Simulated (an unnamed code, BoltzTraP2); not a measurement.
## Strain and the band edges of BeS

Wanted: volume and shear deformation potentials of BeS, with elastic constants from the same runs. The cell was relaxed beforehand at this level; its volume lies 3.3 % under that of the starting entry.

Calculated with the unnamed code; DFT LDA, scalar-relativistic, plane waves, PAW.

The database entry behind the starting cell differs from later determinations by our own check (0.1 to 0.3 % short, probably kX units), so it need not match the best structure at ambient conditions.

**1. The structure**

The structure is cubic, space group F-43m (No. 216). The conventional cell has a = 4.796 Å, b = 4.796 Å, c = 4.796 Å, α = 90.00°, β = 90.00°, γ = 90.00°. Nearest to Be lie 4 S at 2.08 Å. Nearest to S lie 4 Be at 2.08 Å. Farther neighbours and most contacts between anions are not listed.

As a file:

```cif
data_structure
_symmetry_space_group_name_H-M 'F-43m'
_symmetry_Int_Tables_number 216
_cell_length_a 4.7964
_cell_length_b 4.7964
_cell_length_c 4.7964
_cell_angle_alpha 90.000
_cell_angle_beta 90.000
_cell_angle_gamma 90.000
_cell_volume 110.34
loop_
_atom_site_label
_atom_site_type_symbol
_atom_site_symmetry_multiplicity
_atom_site_Wyckoff_symbol
_atom_site_fract_x
_atom_site_fract_y
_atom_site_fract_z
_atom_site_occupancy
Be1 Be 4 a 0.00000 0.00000 0.00000 1
S1 S 4 c 0.25000 0.25000 0.25000 1
```

**2. Tight relaxation**

The runs that follow take small differences, which need a base closer to rest than an ordinary relaxation gives.

File input.yaml:

```yaml
crystal:
  lattice:
    - [0.0, 2.3982014412, 2.3982014412]
    - [2.3982014412, 0.0, 2.3982014412]
    - [2.3982014412, 2.3982014412, 0.0]
  atoms:
    - { symbol: Be, position: [0.0, 0.0, 0.0] }
    - { symbol: S, position: [0.75, 0.75, 0.75] }
kpoints:
  mp_grid: { grid: [8, 8, 8] }
hamiltonian:
  xc: lda
scf:
  occupations: { method: fixed }
output:
  forces: true
  stress: true
  eigenvalues: true
relax:
  adjacent_minimum: "off"
  f_tol: 0.001
  max_steps: 60
  cell: { stress_tol: 0.01 }
```

Command:

```bash
$ dft run input.yaml --threads 2 --pin off --max-ram 5120MiB --backend cpu --events-out ev --progress --plain --runs-dir out
```

Numbers of over 12 decimals in the logs are rounded to 6 here.

Log:

```text
Engine: dft, aarch64-unknown-linux-gnu
Pseudopotentials: kind: paw
Pseudopotential: Be, paw, valence charge 2, recommended cutoff 420 eV (normal), Be.paw
Pseudopotential: S, paw, valence charge 6, recommended cutoff 420 eV (normal), S.paw
Functional definition: SPW92
  exchange = slater_x
  correlation = pw_c
Crystal: 2 atoms, lattice volume = 27.586 Å³
Basis set: ecut = 420 eV, 537 PW (Γ)
[...]
--- Relaxed structure (1 steps of the walk, 1 accepted, 1 SCFs on fresh bases) ---
  F+E_penalty+E_count = -960.01888968 eV   max|allowed force component| = 1.665e-16 eV/Å   (the final SCF, on the basis selected at the relaxed cell)
  cell:  # Å, volume = 27.5859 Å³
    - [0.0, 2.3982014412, 2.3982014412]
    - [2.3982014412, 0.0, 2.3982014412]
    - [2.3982014412, 2.3982014412, 0.0]
  atoms:
    - { symbol: Be, position: [0.0, 0.0, 0.0] }
    - { symbol: S, position: [0.75, 0.75, 0.75] }
[key lines of the parts left out:]
SCF converged after 5 iterations
Free energy (F): -960.018890 eV
Fermi energy:    5.554331 eV
P = ⅓ Tr σ = -0.0033 GPa (-0.033 kbar)
```

Run time: 1 s. Hardware: 2 threads of Arm Neoverse V2, shared host; peak memory 0.26 GiB; 1.8 s of CPU time.

Little changed from the start: no atom moved by 0.005 Å and no cell edge by 0.1 %.

Numbers from this step:

```yaml
free_energy: -960.0189 eV
pressure: -0.003343 GPa
energy_per_atom: -480.0094 eV
volume_per_atom: 13.79 Å³
vbm_k: 0, 0, 0
cbm_k: 0, -0.5, -0.5
gap_on_the_ground_state_mesh: 2.825 eV
direct_gap_on_the_ground_state_mesh: 5.501 eV
```

**3. Effective masses**

Central differences along 13 directions give the curvature at each extremum. Two step lengths are used, which the caption names.

input.yaml, the sections that differ from step 2:

```yaml
scf:
  occupations: { method: gaussian, width: 0.01 }
  n_extra_bands: 8
output:
  eigenvalues: true
  eigenstates:
    kpoints:
      - [0.0, -0.5, -0.5]
      - [0.0, -0.496946515, -0.496946515]
      - [0.003053485, -0.5, -0.496946515]
      - [0.003053485, -0.496946515, -0.5]
      - [0.00215914, -0.49784086, -0.49568172]
      - [-0.00215914, -0.49784086, -0.5]
      - [0.00215914, -0.49568172, -0.49784086]
      - [-0.00215914, -0.5, -0.49784086]
      [... 98 more points cut here ...]
checkpoint:
  read: start.run
  write: ck
  compress: false
  write_wavefunctions: false
  write_every: 100000
# crystal, kpoints, hamiltonian: as in step 2
# relax: removed
```

Log:

```text
[...]
Crystal: 2 atoms, lattice volume = 27.586 Å³
Basis set: ecut = 420 eV, 537 PW (Γ)
Bands: 12, of which v1, the nominal top of the filled ones, is band 4 counted from 1 (3 counted from 0)
Symmetry: 24 space group operations
[...]
k-points: 29 of 512 (time reversal used)
[...]
Fermi energy:    6.966598 eV
[...]
--- Band table (eV; the first three rows and the last of 29) ---
  k-point 0: bands = [-8.3427, 5.5543, 5.5543, 5.5543, 11.0549, 11.0549, 11.0549, 11.4956, ... 4 higher]
  k-point 1: bands = [-8.1565, 4.2946, 5.3402, 5.3402, 11.0465, 11.4276, 11.4276, 12.7788, ... 4 higher]
  k-point 2: bands = [-7.6404, 2.1015, 4.9188, 4.9188, 11.0404, 11.9847, 11.9847, 14.8790, ... 4 higher]
  k-point 28: bands = [-5.9807, 1.1808, 1.4449, 1.9822, 11.8777, 13.4166, 13.9229, 14.5042, ... 4 higher]
[key lines of the parts left out:]
SCF converged after 2 iterations
Free energy (F): -960.018890 eV
```

The job ended after 1.4 s (2 threads; peak memory 0.24 GiB; 2.7 s of CPU time).

This step gave:

| Item | Value |
| --- | --- |
| gap | 2.825 eV |
| least direct gap at the extrema | 5.500 eV |

Principal masses from central differences at 0.008 and 0.03 1/Å; none where several bands meet, where no mass tensor could be fitted or where the gap at the point is too small for a parabola. Band extrema:

```
      band  point  k1    k2    k3  valleys in the zone  degeneracy  E - E_VBM (eV)  direct gap there (eV)  m1 (m_e)  m2 (m_e)  m3 (m_e)  DOS mass of one valley (m_e)  conductivity mass (m_e)  non-parabolicity (1/eV)
conduction      X   0  -0.5  -0.5                    3           1           2.825                  5.615     0.276     0.276     0.798                         0.393                    0.353                        -
   valence      Γ   0     0     0                    1           3               0                    5.5         -         -         -                             -                        -                        -
```

The refined gap is 2.825 eV, within a few meV of the value on the ground-state mesh. The valence top is threefold here, which spin–orbit coupling would split.

**4. Strained cell: uniform, +0.5 %**

Uniform scaling of the cell gives the volume potentials and the stiffness against it.

The cell differs from the one that the last finished run ended in (a 3.392 → 3.409 Å, b 3.392 → 3.409 Å, c 3.392 → 3.409 Å).

File input.yaml:

```yaml
crystal:
  lattice:
    - [0.0, 2.4101924484, 2.4101924484]
    - [2.4101924484, 0.0, 2.4101924484]
    - [2.4101924484, 2.4101924484, 0.0]
  atoms:
    - { symbol: Be, position: [0.0, 0.0, 0.0] }
    - { symbol: S, position: [0.75, 0.75, 0.75] }
kpoints:
  mp_grid: { grid: [6, 6, 6] }
hamiltonian:
  xc: lda
scf:
  occupations: { method: gaussian, width: 0.01 }
  n_extra_bands: 8
output:
  forces: true
  stress: true
  eigenvalues: true
  eigenstates:
    kpoints: [[0.0, 0.5, 0.5], [0.5, 0.0, 0.5], [0.5, 0.5, 0.0], [0.0, 0.0, 0.0]]
  write_potential: true
  volumetric_format: npy
```

Log:

```text
[...]
Crystal: 2 atoms, lattice volume = 28.002 Å³
Basis set: ecut = 420 eV, 537 PW (Γ)
Bands: 12, of which v1, the nominal top of the filled ones, is band 4 counted from 1 (3 counted from 0)
Symmetry: 24 space group operations
[...]
k-points: 16 of 216 (time reversal used)
[...]
--- Band table (eV; the first three rows and the last of 16) ---
  k-point 0: bands = [-8.4141, 5.3798, 5.3798, 5.3798, 10.8872, 10.8872, 10.8872, 11.1918, ... 4 higher]
  k-point 1: bands = [-8.0939, 3.4298, 5.0384, 5.0384, 10.8335, 11.4659, 11.4659, 13.2042, ... 4 higher]
  k-point 2: bands = [-7.2888, 0.6866, 4.5181, 4.5181, 10.8028, 11.8860, 11.8860, 15.6567, ... 4 higher]
  k-point 15: bands = [-6.1275, 0.6774, 1.8438, 2.0462, 10.3385, 11.8990, 15.2974, 15.7829, ... 4 higher]
[key lines of the parts left out:]
SCF converged after 6 iterations
Free energy (F): -960.013873 eV
Fermi energy:    6.808082 eV
P = ⅓ Tr σ = -1.4475 GPa (-14.475 kbar)
```

The job ended after 0.98 s (2 threads; peak memory 0.27 GiB; 1.3 s of CPU time).

A gap read on the k-mesh alone can miss the band edges.

From the run's Fermi level; bands 1 to 4 are filled. Levels at the listed points:

```
 k1   k2   k3  band 2 (eV)  band 3 (eV)  band 4 (eV)  band 5 (eV)  band 6 (eV)  band 7 (eV)
  0  0.5  0.5       -6.562       -4.166       -4.166        1.428        3.335        11.25
0.5    0  0.5       -6.562       -4.166       -4.166        1.428        3.335        11.25
0.5  0.5    0       -6.562       -4.166       -4.166        1.428        3.335        11.25
  0    0    0       -1.428       -1.428       -1.428        4.079        4.079        4.079
```

The pressure is -1.45 GPa.

**5. Strained cell: uniform, -0.5 %**

The opposite sign, so that central differences cancel the even orders.

The cell differs from the one that the last finished run ended in (a 3.409 → 3.375 Å, b 3.409 → 3.375 Å, c 3.409 → 3.375 Å).

Edit input.yaml of step 4 so:

```diff
@@ -2,5 +2,5 @@
   lattice:
-    - [0.0, 2.4101924484, 2.4101924484]
-    - [2.4101924484, 0.0, 2.4101924484]
-    - [2.4101924484, 2.4101924484, 0.0]
+    - [0.0, 2.386210434, 2.386210434]
+    - [2.386210434, 0.0, 2.386210434]
+    - [2.386210434, 2.386210434, 0.0]
   atoms:
```

Log:

```text
[...]
Crystal: 2 atoms, lattice volume = 27.174 Å³
Basis set: ecut = 420 eV, 531 PW (Γ)
Bands: 12, of which v1, the nominal top of the filled ones, is band 4 counted from 1 (3 counted from 0)
Symmetry: 24 space group operations
[...]
k-points: 16 of 216 (time reversal used)
[...]
--- Band table (eV; the first three rows and the last of 16) ---
  k-point 0: bands = [-8.2667, 5.7366, 5.7366, 5.7366, 11.2264, 11.2264, 11.2264, 11.8074, ... 4 higher]
  k-point 1: bands = [-7.9336, 3.7293, 5.3787, 5.3787, 11.2613, 11.8270, 11.8270, 13.7882, ... 4 higher]
  k-point 2: bands = [-7.0903, 0.8969, 4.8384, 4.8384, 11.2593, 12.2453, 12.2453, 16.2114, ... 4 higher]
  k-point 15: bands = [-5.8600, 0.8886, 2.0689, 2.2615, 10.6923, 12.2624, 15.8060, 16.2902, ... 4 higher]
[key lines of the parts left out:]
SCF converged after 6 iterations
Free energy (F): -960.013604 eV
Fermi energy:    7.130580 eV
P = ⅓ Tr σ = 1.6241 GPa (16.241 kbar)
```

The job ended after 0.5 s (2 threads; peak memory 0.27 GiB; 0.85 s of CPU time).

From the run's Fermi level; bands 1 to 4 are filled. Levels at the listed points:

```
 k1   k2   k3  band 2 (eV)  band 3 (eV)  band 4 (eV)  band 5 (eV)  band 6 (eV)  band 7 (eV)
  0  0.5  0.5       -6.685       -4.239       -4.239        1.394         3.34        11.52
0.5    0  0.5       -6.685       -4.239       -4.239        1.394         3.34        11.52
0.5  0.5    0       -6.685       -4.239       -4.239        1.394         3.34        11.52
  0    0    0       -1.394       -1.394       -1.394        4.096        4.096        4.096
```

The pressure is 1.62 GPa.

The run ends at a pressure of 1.62 GPa.

**6. Strained cell: along z, +0.5 %**

A stretch along z lowers the symmetry: it can split degenerate edges and shift valleys on the z axis against those on x and y.

The cell differs from the one that the last finished run ended in (a 3.375 → 3.400 Å, b 3.375 → 3.400 Å, c 3.375 → 3.392 Å).

Edit input.yaml of step 5 so:

```diff
@@ -2,5 +2,5 @@
   lattice:
-    - [0.0, 2.386210434, 2.386210434]
-    - [2.386210434, 0.0, 2.386210434]
-    - [2.386210434, 2.386210434, 0.0]
+    - [0.0, 2.3982014412, 2.4101924484]
+    - [2.3982014412, 0.0, 2.4101924484]
+    - [2.3982014412, 2.3982014412, 0.0]
   atoms:
```

Log:

```text
[...]
Crystal: 2 atoms, lattice volume = 27.724 Å³
Basis set: ecut = 420 eV, 537 PW (Γ)
Bands: 12, of which v1, the nominal top of the filled ones, is band 4 counted from 1 (3 counted from 0)
Symmetry: 8 space group operations
[...]
k-points: 30 of 216 (time reversal used)
[...]
--- Band table (eV; the first three rows and the last of 30) ---
  k-point 0: bands = [-8.3654, 5.4787, 5.5065, 5.5065, 10.9971, 10.9971, 11.0040, 11.3945, ... 4 higher]
  k-point 1: bands = [-8.0409, 3.5284, 5.1367, 5.1642, 10.9749, 11.5851, 11.5859, 13.3960, ... 4 higher]
  k-point 2: bands = [-7.2232, 0.7559, 4.6028, 4.6443, 10.9522, 11.9889, 12.0219, 15.8404, ... 4 higher]
  k-point 29: bands = [-6.1036, 0.2882, 2.7519, 2.7519, 8.3585, 10.2821, 18.2581, 18.2581, ... 4 higher]
[key lines of the parts left out:]
SCF converged after 6 iterations
Free energy (F): -960.015393 eV
Fermi energy:    6.912280 eV
P = ⅓ Tr σ = -0.4648 GPa (-4.648 kbar)
```

Run time: 0.73 s. Hardware: 2 threads; peak memory 0.27 GiB; 1.3 s of CPU time.

From the run's Fermi level; bands 1 to 4 are filled. Levels at the listed points:

```
 k1   k2   k3  band 2 (eV)  band 3 (eV)  band 4 (eV)  band 5 (eV)  band 6 (eV)  band 7 (eV)
  0  0.5  0.5       -6.589       -4.206       -4.197        1.406        3.323        11.33
0.5    0  0.5       -6.589       -4.206       -4.197        1.406        3.323        11.33
0.5  0.5    0       -6.624        -4.16        -4.16        1.446         3.37        11.35
  0    0    0       -1.433       -1.406       -1.406        4.085        4.085        4.092
```

At this level the gap is 2.81 eV on the k-mesh of the self-consistent run, which can miss the band edges.

**7. Strained cell: along z, -0.5 %**

The same strain reversed: the difference of the two runs gives the linear term.

The cell differs from the one that the last finished run ended in (a 3.400 → 3.383 Å, b 3.400 → 3.383 Å, γ 59.8 → 60.2°).

Edit input.yaml of step 6 so:

```diff
@@ -2,4 +2,4 @@
   lattice:
-    - [0.0, 2.3982014412, 2.4101924484]
-    - [2.3982014412, 0.0, 2.4101924484]
+    - [0.0, 2.3982014412, 2.386210434]
+    - [2.3982014412, 0.0, 2.386210434]
     - [2.3982014412, 2.3982014412, 0.0]
```

Log:

```text
[...]
Crystal: 2 atoms, lattice volume = 27.448 Å³
Basis set: ecut = 420 eV, 535 PW (Γ)
Bands: 12, of which v1, the nominal top of the filled ones, is band 4 counted from 1 (3 counted from 0)
Symmetry: 8 space group operations
[...]
k-points: 30 of 216 (time reversal used)
[...]
--- Band table (eV; the first three rows and the last of 30) ---
  k-point 0: bands = [-8.3163, 5.6069, 5.6069, 5.6346, 11.1079, 11.1148, 11.1148, 11.5997, ... 4 higher]
  k-point 1: bands = [-7.9875, 3.6283, 5.2500, 5.2777, 11.1175, 11.7049, 11.7067, 13.5906, ... 4 higher]
  k-point 2: bands = [-7.1571, 0.8259, 4.7094, 4.7512, 11.1044, 12.1071, 12.1433, 16.0253, ... 4 higher]
  k-point 29: bands = [-5.9822, 0.4020, 2.7797, 2.7797, 8.4003, 10.3290, 18.4560, 18.4560, ... 4 higher]
[key lines of the parts left out:]
SCF converged after 6 iterations
Free energy (F): -960.015323 eV
Fermi energy:    7.017416 eV
P = ⅓ Tr σ = 0.5586 GPa (5.586 kbar)
```

It took 0.72 s on 2 threads; peak memory 0.27 GiB; 1.3 s of CPU time.

From the run's Fermi level; bands 1 to 4 are filled. Levels at the listed points:

```
 k1   k2   k3  band 2 (eV)  band 3 (eV)  band 4 (eV)  band 5 (eV)  band 6 (eV)  band 7 (eV)
  0  0.5  0.5       -6.651         -4.2       -4.192        1.424        3.358        11.42
0.5    0  0.5       -6.651         -4.2       -4.192        1.424        3.358        11.42
0.5  0.5    0       -6.615       -4.238       -4.238        1.383        3.312        11.44
  0    0    0       -1.411       -1.411       -1.383         4.09        4.097        4.097
```

The run ends at a pressure of 0.56 GPa.

**8. Strained cell: shear along [111], +0.5 %**

A shear along [111] gives the trigonal potential and C44. The ions follow it, since the sublattices can shift against each other.

The cell differs from the one that the last finished run ended in (a 3.383 → 3.409 Å, b 3.383 → 3.409 Å, c 3.392 → 3.409 Å, α 59.9 → 59.3°, β 59.9 → 59.3°, γ 60.2 → 59.3°).

input.yaml, the sections that differ from step 7:

```yaml
crystal:
  lattice:
    - [0.0239820144, 2.4101924484, 2.4101924484]
    - [2.4101924484, 0.0239820144, 2.4101924484]
    - [2.4101924484, 2.4101924484, 0.0239820144]
  atoms:
    - { symbol: Be, position: [0.0, 0.0, 0.0] }
    - { symbol: S, position: [0.75, 0.75, 0.75] }
relax:
  adjacent_minimum: "off"
  f_tol: 0.002
  max_steps: 30
# kpoints, hamiltonian, scf, output: as in step 7
```

Log:

```text
[...]
k-point 31: bands = [-6.6836, -0.5207, 4.5489, 4.5489, 11.1350, 12.0309, 12.0309, 16.6974, ... 4 higher]
--- Relaxed structure (3 steps of the walk, 3 accepted, 0 SCFs on fresh bases) ---
  F+E_penalty+E_count = -960.01347544 eV   max|allowed force component| = 5.918e-4 eV/Å
  atoms:
    - { symbol: Be, position: [-0.000579541, -0.000579541, -0.000579541] }
    - { symbol: S, position: [0.750580, 0.750580, 0.750580] }
[key lines of the parts left out:]
SCF converged after 4 iterations
Free energy (F): -960.013475 eV
Fermi energy:    6.988440 eV
P = ⅓ Tr σ = 0.0570 GPa (0.570 kbar)
```

The job ended after 1.7 s (2 threads; peak memory 0.27 GiB).

From the run's Fermi level; bands 1 to 4 are filled. Levels at the listed points:

```
 k1   k2   k3  band 2 (eV)  band 3 (eV)  band 4 (eV)  band 5 (eV)  band 6 (eV)  band 7 (eV)
  0  0.5  0.5       -6.643       -4.288       -4.153        1.389        3.322        11.33
0.5    0  0.5       -6.643       -4.288       -4.153        1.389        3.322        11.33
0.5  0.5    0       -6.643       -4.288       -4.153        1.389        3.322        11.33
  0    0    0       -1.514       -1.389       -1.389        3.896        4.136        4.136
```

The relaxation ends 0.2 meV an atom lower, with a largest force component of 5.9e-4 eV/Å.

(Part 1 of 2 ends here.)

[Launcher and loader lines and one remark on files are left out of these logs.]

[Logs are printed without paths, hosts, clocks, repeated set-up lines and the standing remarks that a program may print on its own settings, such as how far it seeks lower states.]

[Hosts, paths, dates, database ids (printed as entryN), source tags and the programs' standing remarks are cut or masked in the printed files.]
